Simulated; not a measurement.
# BaThO3, mode at q = (-0.5, -0.5, -0.5) of 208.3i cm⁻¹, pattern of space group no. 167: energy from the parent against largest atomic shift, fitted and tested on a withheld row

The database entry behind the starting cell is an old determination (1934), so it need not match the best structure at ambient conditions.

System: BaThO3, mode at q = (-0.5, -0.5, -0.5) of 208.3i cm⁻¹, pattern of space group no. 167, 2 Ba, 2 Th and 6 O in the cell. Cell as run: a = 6.336, b = 6.336, c = 6.336 Å, angles 90.0, 60.0, 60.0°, 10 atoms. From the study “What BaThO3 (Pm-3m) distorts into”.

Method: DFT PBEsol, scalar-relativistic, plane waves, PAW. Settings shared by all rows: cutoff 420 eV. Each path keeps the symmetry of its pattern, so a lower phase may lie along a pattern not tried. The volume was held at that of the database entry and not relaxed, so the modes belong to a cell under 5.46 GPa at this level. Spin-orbit coupling is left out, which can matter for the heavy elements here.

The table, with one value held back:

```tsv
largest atomic shift (Å)	energy from the parent (meV/atom)
0	0.0
0.04	?
0.08	-4.8
0.14	-14.5
0.22	-33.9
0.32	-64.2
0.45	-101.0
0.6	-110.2
```

Q: Fit the rows given and predict the energy from the parent at largest atomic shift = 0.04 Å.

**Law.** Measured from the parent, where it is zero, the energy is expanded in even powers of the amplitude, as for a mode whose two signs are alike. In symbols, E = c2 u² + c4 u⁴ + c6 u⁶, with energy from the parent in meV/atom.

**Fit.** Least squares on 6 rows gives c2 = -764.64, c4 = 1364.51 and c6 = -252.318.

```tsv
largest atomic shift (Å)	computed	fit	computed − fit
0.08	-4.8	-4.84	0.04
0.14	-14.5	-14.46	-0.04
0.22	-33.9	-33.84	-0.06
0.32	-64.2	-64.26	0.06
0.45	-101.0	-100.98	-0.02
0.6	-110.2	-110.20	0.00
```

The quadratic term is negative, so the parent is unstable along this mode; the fit's minimum lies at u = 0.553 Å, 113 meV/atom down.

**Prediction.** At largest atomic shift = 0.04 Å the law predicts -1.22 meV/atom. The computed value is -1.2 meV/atom, within one unit of its last digit of the prediction. The row lies between zero, where the law vanishes, and the first fitted row, so this is an interpolation. The miss is of the size of the rounding of the printed values.

Measured cost of this study's runs, whether or not they are used above (PBEsol, BaThO3, cutoff 420 eV), all on 8 threads of Arm Neoverse V1, shared host:

| run | atoms | k-mesh | q-mesh | runs | wall time |
| --- | --- | --- | --- | --- | --- |
| SCF | 5 | 4×4×4 | – | 4 | 0.64 to 1.7 s each |
| DFPT phonons | 5 | 4×4×4 | – | 1 | 14 s |
| SCF | 5 | 8×8×8 | – | 1 | 1.1 s |
| DFPT phonons | 5 | 8×8×8 | – | 1 | 52 s |
| DFPT phonons | 5 | 8×8×8 | 4×4×4 | 1 | 8.9 min |
| SCF | 10 | 6×6×6 | – | 16 | 2.2 to 5.7 s each |
| cell relaxation | 10 | 6×6×6 | – | 2 | 8.9 to 28 s each |
| DFPT phonons | 10 | 6×6×6 | – | 1 | 5.9 min |

[Logs are printed without paths, hosts, clocks, repeated set-up lines and the standing remarks that a program may print on its own settings, such as how far it seeks lower states.]

[Hosts, paths, dates, database ids (printed as entryN), source tags and the programs' standing remarks are cut or masked in the printed files.]
